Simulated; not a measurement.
# A failed many-body run on SrZrS3 (Pnma)

What is wrong with this input for SrZrS3 (Pnma)?

Main program and level: unnamed code; G0W0 on LDA, plane waves, PAW.

### 1. The starting structure

It takes space group Pnma (No. 62, orthorhombic). Conventional cell: a = 8.504 Å, b = 3.820 Å, c = 13.917 Å, α = 90.00°, β = 90.00°, γ = 90.00°. Nearest to Sr lie 9 S at 3.03 to 3.75 Å. Zr has 6 S at 2.45 to 2.62 Å nearest. Nearest to S lie 2 Zr at 2.56 Å and 3 Sr at 3.11 to 3.35 Å. Nearest to S lie 1 Zr at 2.45 Å and 4 Sr at 3.03 to 3.08 Å. S has 3 Zr at 2.58 to 2.62 Å and 2 Sr at 3.05 to 3.75 Å nearest. Farther neighbours and most contacts between anions are not listed.

Geometry: measured lattice cell, ions relaxed with LDA; the structure entry is the Materials Project's. The runs that relaxed it are not among those shown. The default PAW set here is soft_2. Its files were made with PBE.

### 2. First try

Input file input.yaml:

```yaml
crystal:
  lattice:
    - [8.504, 0.0, 0.0]
    - [0.0, 3.82, 0.0]
    - [0.0, 0.0, 13.917]
  atoms:
    - { symbol: Sr, position: [0.0639569214, 0.25, 0.1809669381] }
    - { symbol: Sr, position: [0.9360430786, 0.75, 0.8190330619] }
    - { symbol: Sr, position: [0.5639569214, 0.25, 0.3190330619] }
    - { symbol: Sr, position: [0.4360430786, 0.75, 0.6809669381] }
    - { symbol: Zr, position: [0.6733195084, 0.75, 0.0554089722] }
    - { symbol: Zr, position: [0.1733195084, 0.75, 0.4445910278] }
    - { symbol: Zr, position: [0.8266804916, 0.25, 0.5554089722] }
    - { symbol: Zr, position: [0.3266804916, 0.25, 0.9445910278] }
    - { symbol: S, position: [0.6626735706, 0.75, 0.4842720894] }
    - { symbol: S, position: [0.2073511067, 0.25, 0.7845789573] }
    - { symbol: S, position: [0.4866046343, 0.25, 0.1053468156] }
    - { symbol: S, position: [0.9866046343, 0.25, 0.3946531844] }
    - { symbol: S, position: [0.3373264294, 0.25, 0.5157279106] }
    - { symbol: S, position: [0.0133953657, 0.75, 0.6053468156] }
    - { symbol: S, position: [0.1626735706, 0.75, 0.0157279106] }
    - { symbol: S, position: [0.7073511067, 0.25, 0.7154210427] }
    - { symbol: S, position: [0.2926488933, 0.75, 0.2845789573] }
    - { symbol: S, position: [0.7926488933, 0.75, 0.2154210427] }
    - { symbol: S, position: [0.8373264294, 0.25, 0.9842720894] }
    - { symbol: S, position: [0.5133953657, 0.75, 0.8946531844] }
kpoints:
  mp_grid: { grid: [2, 4, 2] }
hamiltonian:
  xc: lda
scf:
  occupations: { method: fixed }
gw:
  n_empty_bands: 4
  ecut_chi: 40
  qp_bands: [v4, c4]
  qp_kpoints: band_edges
  screening: { model: contour_deformation }
```

Command:

```
> dft run input.yaml --threads 3 --pin off --max-ram 92160MiB --backend cuda --events-out ev --progress --plain --runs-dir out --devices 1 --max-vram 13GiB
```

Numbers of over 12 decimals in the logs are rounded to 6 here.

Log:

```text
GPUs: using 1 of 1 available (devices: 1).
Engine: dft, x86_64-unknown-linux-gnu
Pseudopotentials: kind: paw
Pseudopotential: Sr, paw, valence charge 10, recommended cutoff 420 eV (normal), Sr.paw
Pseudopotential: Zr, paw, valence charge 12, recommended cutoff 420 eV (normal), Zr.paw
Pseudopotential: S, paw, valence charge 6, recommended cutoff 420 eV (normal), S.paw
Functional definition: SPW92
  exchange = slater_x
  correlation = pw_c
device memory: the entry about to start is reckoned to put 5.2 GiB on a device that reports 23.2 GiB free (of which the cap on the GPU budget leaves the run 13.0 GiB)
GPU FFT provider: cuFFT
GPU libraries: cuBLAS 13.8.2, cuFFT 12.4.0, cuSOLVER 12.3.4
Crystal: 20 atoms, lattice volume = 452.098 Å³
Basis set: ecut = 420 eV, 8843 PW (Γ)
Bands: 100, of which v1, the nominal top of the filled ones, is band 80 counted from 1 (79 counted from 0)
Symmetry: 8 space group operations
Space group: Pnma (ITA 62), of the structure as read, at distance tolerance 7.7e-5 Å
k-points: 12 of 16
Non-local potential: Sr, projectors of the file, l = 0: 3, l = 1: 2, l = 2: 2
Non-local potential: Zr, projectors of the file, l = 0: 3, l = 1: 2, l = 2: 2, l = 3: 2
Non-local potential: S, projectors of the file, l = 0: 2, l = 1: 2, l = 2: 2
PAW form: soft (Blöchl's): semilocal exchange-correlation on the pseudo side does not see the compensation charge
PAW frozen core: Sr, regenerated for the run's functional, and the local potential with it (the file was generated under x = pbe(κ = 0.804, μ = 0.219515), c = pbe(β = 0.066725))
PAW frozen core: Zr, regenerated for the run's functional, and the local potential with it (the file was generated under x = pbe(κ = 0.804, μ = 0.219515), c = pbe(β = 0.066725))
PAW frozen core: S, regenerated for the run's functional, and the local potential with it (the file was generated under x = pbe(κ = 0.804, μ = 0.219515), c = pbe(β = 0.066725))
PAW one-centre angular grid: Sr, 110 points (default); XC on 64 Gauss nodes
PAW one-centre angular grid: Zr, 590 points (default); XC on 64 Gauss nodes
PAW one-centre angular grid: S, 110 points (default); XC on 64 Gauss nodes
Initial density: superposition of atomic densities (neutral atoms: chi_scale 0, normalization atom), corrected by the library's trained network
Initial wavefunctions: pseudopotential atomic-orbital guess
GPU buffer pool allocated for 155520 grid points (all kernels)
GPU transforms: local potential and band sums: pruned to the plane-wave sphere, on 60×25×96
Functional: x = slater, c = lda
SCF iter   1: F=—  HF=-40559.130774 eV  |F-HF|=—  |Δ(HF+E_count)|=         —  Δρ=6.08e-3  dr2=1.85e-1  ethr=1.77e-3  ⟨swp⟩=5.1  Hψ=4646  notcnv=0  defer=206
preconditioner: auto → Resta (q_TF=auto, 2.295 Å⁻¹)  ε∞=4.7  [insulator: Δε(μ)=0.291 eV  Ē_g=9.986 eV  n_scr=102 (ndim 8)  ℏωp=19.1 eV  f_vac=0.000  ε∞_Penn≈4.7]
SCF iter   2: F=—  HF=-40559.095128 eV  |F-HF|=—  |Δ(HF+E_count)|=   3.56e-2  Δρ=2.92e-3  dr2=3.42e-2  ethr=1.16e-4  ⟨swp⟩=2.0  Hψ=1812  notcnv=0  defer=212
SCF iter   3: F=—  HF=-40559.087646 eV  |F-HF|=—  |Δ(HF+E_count)|=   7.48e-3  Δρ=1.24e-3  dr2=7.04e-3  ethr=2.14e-5  ⟨swp⟩=3.0  Hψ=1478  notcnv=0  defer=212
SCF iter   4: F=—  HF=-40559.086049 eV  |F-HF|=—  |Δ(HF+E_count)|=   1.60e-3  Δρ=1.77e-4  dr2=1.58e-4  ethr=4.40e-6  ⟨swp⟩=2.1  Hψ=1512  notcnv=0  defer=212
SCF iter   5: F=—  HF=-40559.086030 eV  |F-HF|=—  |Δ(HF+E_count)|=   1.87e-5  Δρ=5.19e-5  dr2=1.91e-5  ethr=9.89e-8  ⟨swp⟩=2.0  Hψ=1967  notcnv=0  defer=202
SCF iter   6: F=—  HF=-40559.086028 eV  |F-HF|=—  |Δ(HF+E_count)|=   1.97e-6  Δρ=1.53e-5  dr2=1.59e-6  ethr=1.19e-8  ⟨swp⟩=2.0  Hψ=1569  notcnv=0  defer=192
SCF iter   7: F=—  HF=-40559.086028 eV  |F-HF|=—  |Δ(HF+E_count)|=   1.02e-7  Δρ=4.00e-6  dr2=1.43e-7  ethr=9.92e-10  ⟨swp⟩=2.0  Hψ=1557  notcnv=0  defer=192
[...]
eigenvalues of the whole cell's RPA ε∞ on this k-mesh (on a slab, of 1 + 4πα/V) = 2.7291, 3.0856, 5.7889; static W/v taken at q = 0 is 0.216530
  gw.qp_kpoints: band_edges: 9 of 12 stored k-points solved, in 1 pass; an edge of the gap read off the rows below is read off those points alone
    valence top: of the k-points left out ik 2 came nearest to being solved in a further pass, in band 80 (counted from 1, as in the quasiparticle table): it holds the edge there only if its correction is more favourable than any solved in that band by at least 0.723 eV; those differ by 0.271 eV
    conduction bottom: of the k-points left out ik 3 came nearest to being solved in a further pass, in band 82 (counted from 1, as in the quasiparticle table): it holds the edge there only if its correction is more favourable than any solved in that band by at least 0.921 eV; those differ by 0.311 eV
  `?` marks the rows in doubt; gw_qp.tsv's column doubts and the gw_qp event give each row's grounds
    ik  band        ε_KS         Σx   Σc(E_QP)       V_xc       Z   E_QP_lin       E_QP  E_QP is
     0    77      7.4701   -18.1183     2.0151   -15.9080  0.7314     7.2725     7.2750  root
     0    78      7.4813   -17.8994     1.9190   -15.8857  0.7325     7.3861     7.3866  root
     0    79      7.7069   -17.7112     2.0411   -15.6203  0.7117     7.6569     7.6571  root
     0    80      7.9304   -18.0322     1.9677   -16.0246  0.7277     7.8905     7.8906  root
     0    81      8.3034    -8.6500    -2.3959   -13.5006  0.7486    11.0820    10.7580  root ?
     0    82      8.6335    -9.6807    -2.5476   -14.5686  0.7298    11.3542    10.9739  root ?
     0    83      9.2471    -9.7541    -2.8741   -15.4878  0.7195    12.4441    12.1067  root ?
     0    84      9.3003    -9.9626    -2.9147   -15.7064  0.7130    12.4543    12.1294  root ?
     1    77      7.3305   -18.0778     2.0560   -15.8209  0.7259     7.1267     7.1296  root
     1    78      7.3305   -18.0778     2.0560   -15.8209  0.7259     7.1267     7.1296  root
     1    79      7.8108   -17.8220     1.9893   -15.8032  0.7205     7.7813     7.7813  root
     1    80      7.8108   -17.8220     1.9893   -15.8032  0.7205     7.7813     7.7813  root
     1    81      8.4491    -9.0693    -2.5201   -13.9613  0.7417    11.2244    10.8211  root ?
     1    82      8.4491    -9.0693    -2.5201   -13.9613  0.7417    11.2244    10.8211  root ?
     1    83      9.2904    -9.8993    -2.8808   -15.6343  0.7145    12.4512    12.1446  root ?
     1    84      9.2904    -9.8993    -2.8808   -15.6343  0.7145    12.4512    12.1446  root ?
     4    77      6.7201   -17.5610     2.3505   -14.9690  0.6737     6.4718     6.4786  root
     4    78      6.7201   -17.5610     2.3505   -14.9690  0.6737     6.4718     6.4786  root
     4    79      6.8240   -18.1097     2.2879   -15.5320  0.6951     6.5260     6.5341  root
     4    80      6.8240   -18.1097     2.2879   -15.5320  0.6951     6.5260     6.5341  root
     4    81      9.2262    -9.8826    -2.6486   -15.0360  0.7508    12.2509    11.7310  root ?
     4    82      9.2262    -9.8826    -2.6486   -15.0360  0.7508    12.2509    11.7310  root ?
     4    83      9.4912   -10.1284    -2.7500   -15.4531  0.7402    12.5645    12.0658  root ?
     4    84      9.4912   -10.1284    -2.7500   -15.4531  0.7402    12.5645    12.0658  root ?
     5    77      6.6793   -17.6476     2.3687   -15.0261  0.6699     6.4185     6.4266  root
     5    78      6.6793   -17.6476     2.3687   -15.0261  0.6699     6.4185     6.4266  root
[...]
5    81      9.3178    -9.8782    -2.7339   -15.1688  0.7501    12.4371    11.8746  root ?
     5    82      9.3178    -9.8782    -2.7339   -15.1688  0.7501    12.4371    11.8746  root ?
[...]
10    80      6.5834   -17.4863     2.3596   -14.9184  0.6647     6.3701     6.3752  root
[...]
10    84      9.4956   -10.0874    -2.8205   -15.4082  0.7376    12.5340    11.9959  root ?
    11    77      6.7582   -17.7226     2.2787   -15.1430  0.6931     6.4487     6.4574  root
    11    78      6.7582   -17.7226     2.2787   -15.1430  0.6931     6.4487     6.4574  root
    11    79      6.7582   -17.7226     2.2787   -15.1430  0.6931     6.4487     6.4574  root
    11    80      6.7582   -17.7226     2.2787   -15.1430  0.6931     6.4487     6.4574  root
    11    81      9.4588   -10.0044    -2.7905   -15.3110  0.7417    12.5162    11.9748  root ?
    11    82      9.4588   -10.0044    -2.7905   -15.3110  0.7417    12.5162    11.9748  root ?
    11    83      9.4588   -10.0044    -2.7905   -15.3110  0.7417    12.5162    11.9748  root ?
    11    84      9.4588   -10.0044    -2.7905   -15.3110  0.7417    12.5162    11.9748  root ?
[key lines of the parts left out:]
SCF converged after 8 iterations
Free energy (F): -40559.086028 eV
Fermi energy:    7.930450 eV
```

It took 25 s on 1 × NVIDIA H100 80GB HBM3 (shared by 6 runs) with 3 threads of AMD EPYC 7R13 (Zen 3), shared host; peak memory 1.4 GiB.

**Diagnosis.**

The run ended normally, though the input holds a fault or crude settings.

The fault: four empty bands in G0W0. The sums over empty states are cut off almost at the gap, so screening and correlation are far from complete.

It printed a gap of 2.87 eV, which is an artefact of the settings.

### 3. A better input

Now the one-shot GW correction: screening in the RPA, then the self-energy of the levels asked for.

Changes to input.yaml since step 2:

```diff
@@ -33,4 +33,4 @@
 gw:
-  n_empty_bands: 4
-  ecut_chi: 40
+  n_empty_bands: 627
+  ecut_chi: 72
   qp_bands: [v4, c4]
```

Log:

```text
GPUs: using 1 of 1 available (devices: 1).
[...]
GPU FFT provider: cuFFT
GPU libraries: cuBLAS 13.8.2, cuFFT 12.4.0, cuSOLVER 12.3.4
Crystal: 20 atoms, lattice volume = 452.098 Å³
Basis set: ecut = 420 eV, 8843 PW (Γ)
Bands: 100, of which v1, the nominal top of the filled ones, is band 80 counted from 1 (79 counted from 0)
[... 1 set-up line as in the run before ...]
[...]
k-points: 12 of 16
[...]
GPU buffer pool allocated for 155520 grid points (all kernels)
[...]
SCF iter   1: F=—  HF=-40559.130774 eV  |F-HF|=—  |Δ(HF+E_count)|=         —  Δρ=6.08e-3  dr2=1.85e-1  ethr=1.77e-3  ⟨swp⟩=5.1  Hψ=4646  notcnv=0  defer=206
[...]
SCF iter   8: F=-40559.086028 eV  HF=-40559.086028 eV  |F-HF|=4.31e-9  |Δ(HF+E_count)|=   1.31e-8  Δρ=1.33e-6  dr2=1.01e-8  ethr=6.25e-11  ⟨swp⟩=14.8  Hψ=6383  notcnv=0
SCF 1 converged in 8 iterations: F = -40559.086028 eV  dr2 = 1.01e-8
[...]
0    77      7.4701   -18.1183     2.0627   -15.9080  0.7450     7.3222     7.3226  root
     0    78      7.4813   -17.8994     1.9090   -15.8857  0.7490     7.3765     7.3767  root
     0    79      7.7069   -17.7112     1.9870   -15.6203  0.7398     7.6028     7.6030  root
     0    80      7.9304   -18.0322     1.9235   -16.0246  0.7440     7.8462     7.8464  root
     0    81      8.3034    -8.6500    -4.0859   -13.5006  0.7640     9.0803     9.0680  root
     0    82      8.6335    -9.6807    -4.1172   -14.5686  0.7524     9.4172     9.4042  root
     0    83      9.2471    -9.7541    -4.8327   -15.4878  0.7402    10.1695    10.1480  root
     0    84      9.3003    -9.9626    -4.8359   -15.7064  0.7379    10.2281    10.2082  root
[...]
11    81      9.4588   -10.0044    -4.4507   -15.3110  0.7479    10.3348    10.3146  root
    11    82      9.4588   -10.0044    -4.4507   -15.3110  0.7479    10.3348    10.3146  root
    11    83      9.4588   -10.0044    -4.4507   -15.3110  0.7479    10.3348    10.3146  root
    11    84      9.4588   -10.0044    -4.4507   -15.3110  0.7479    10.3348    10.3146  root
[key lines of the parts left out:]
SCF converged after 8 iterations
Free energy (F): -40559.086028 eV
Fermi energy:    7.930450 eV
```

Wall time 94 s (1 × NVIDIA H100 80GB HBM3 (shared by 6 runs) with 3 threads); peak memory 3.5 GiB; 2.9 min of CPU time.

This step gave:

| Property | Result |
| --- | --- |
| bands summed | 707 |
| RPA ε∞ on this mesh (eigenvalues) | 7.171, 7.464, 10.57 |
| plane waves in the screening matrix | 641 |
| q-points in the mesh | 16 |
| G0W0 gap on the mesh | 1.222 eV |
| k of the valence top | 0, 0, 0 |
| k of the conduction bottom | 0, 0, 0 |
| starting gap on the mesh | 0.3730 eV |
| Z at the valence top | 0.7440 |
| Z at the conduction bottom | 0.7640 |
| least direct G0W0 gap on the computed points | 1.222 eV |

The gap on the mesh goes from 0.37 eV to 1.22 eV, a correction of +0.85 eV. Between the two edge states, bare exchange in place of the xc potential would open the gap by 6.86 eV, and correlation takes back 6.01 eV.

### 4. What came out

| Item | Value |
| --- | --- |
| first try | converged after 25 s |
| better run | G0W0 gap on the mesh 1.22 eV (2×4×2 mesh, 627 empty bands, screening to 72 eV) |

The second run differs in: empty bands and screening cutoff (eV). Bands and cutoff are finite, so the gap is not at the basis limit. The miss can reach some tenths of an eV and take either sign; the mesh is an error of its own. The 2×4×2 mesh is coarse for this cell (its supercell is 15 Å along the shortest edge). The RPA ε∞ on it, from the LDA start, is 7.17, 7.46 and 10.57; such meshes misread the long-range screening, most where the gap is narrow. The many-body steps are scalar-relativistic: spin-orbit coupling is not in them.

[Paths, hosts, dates, memory and timing lines, banners, echoed tables and standing remarks are left out of the program output.]

[Logs are printed without paths, hosts, clocks, repeated set-up lines and the standing remarks that a program may print on its own settings, such as how far it seeks lower states.]

[Runs of the session that timed out or met a known fault of the program may be left out.]

[Cells called generated may have been cut or substituted from an entry of the Crystallography Open Database or the Materials Project.]

[Hosts, paths, dates, database ids (printed as entryN), source tags and the programs' standing remarks are cut or masked in the printed files.]
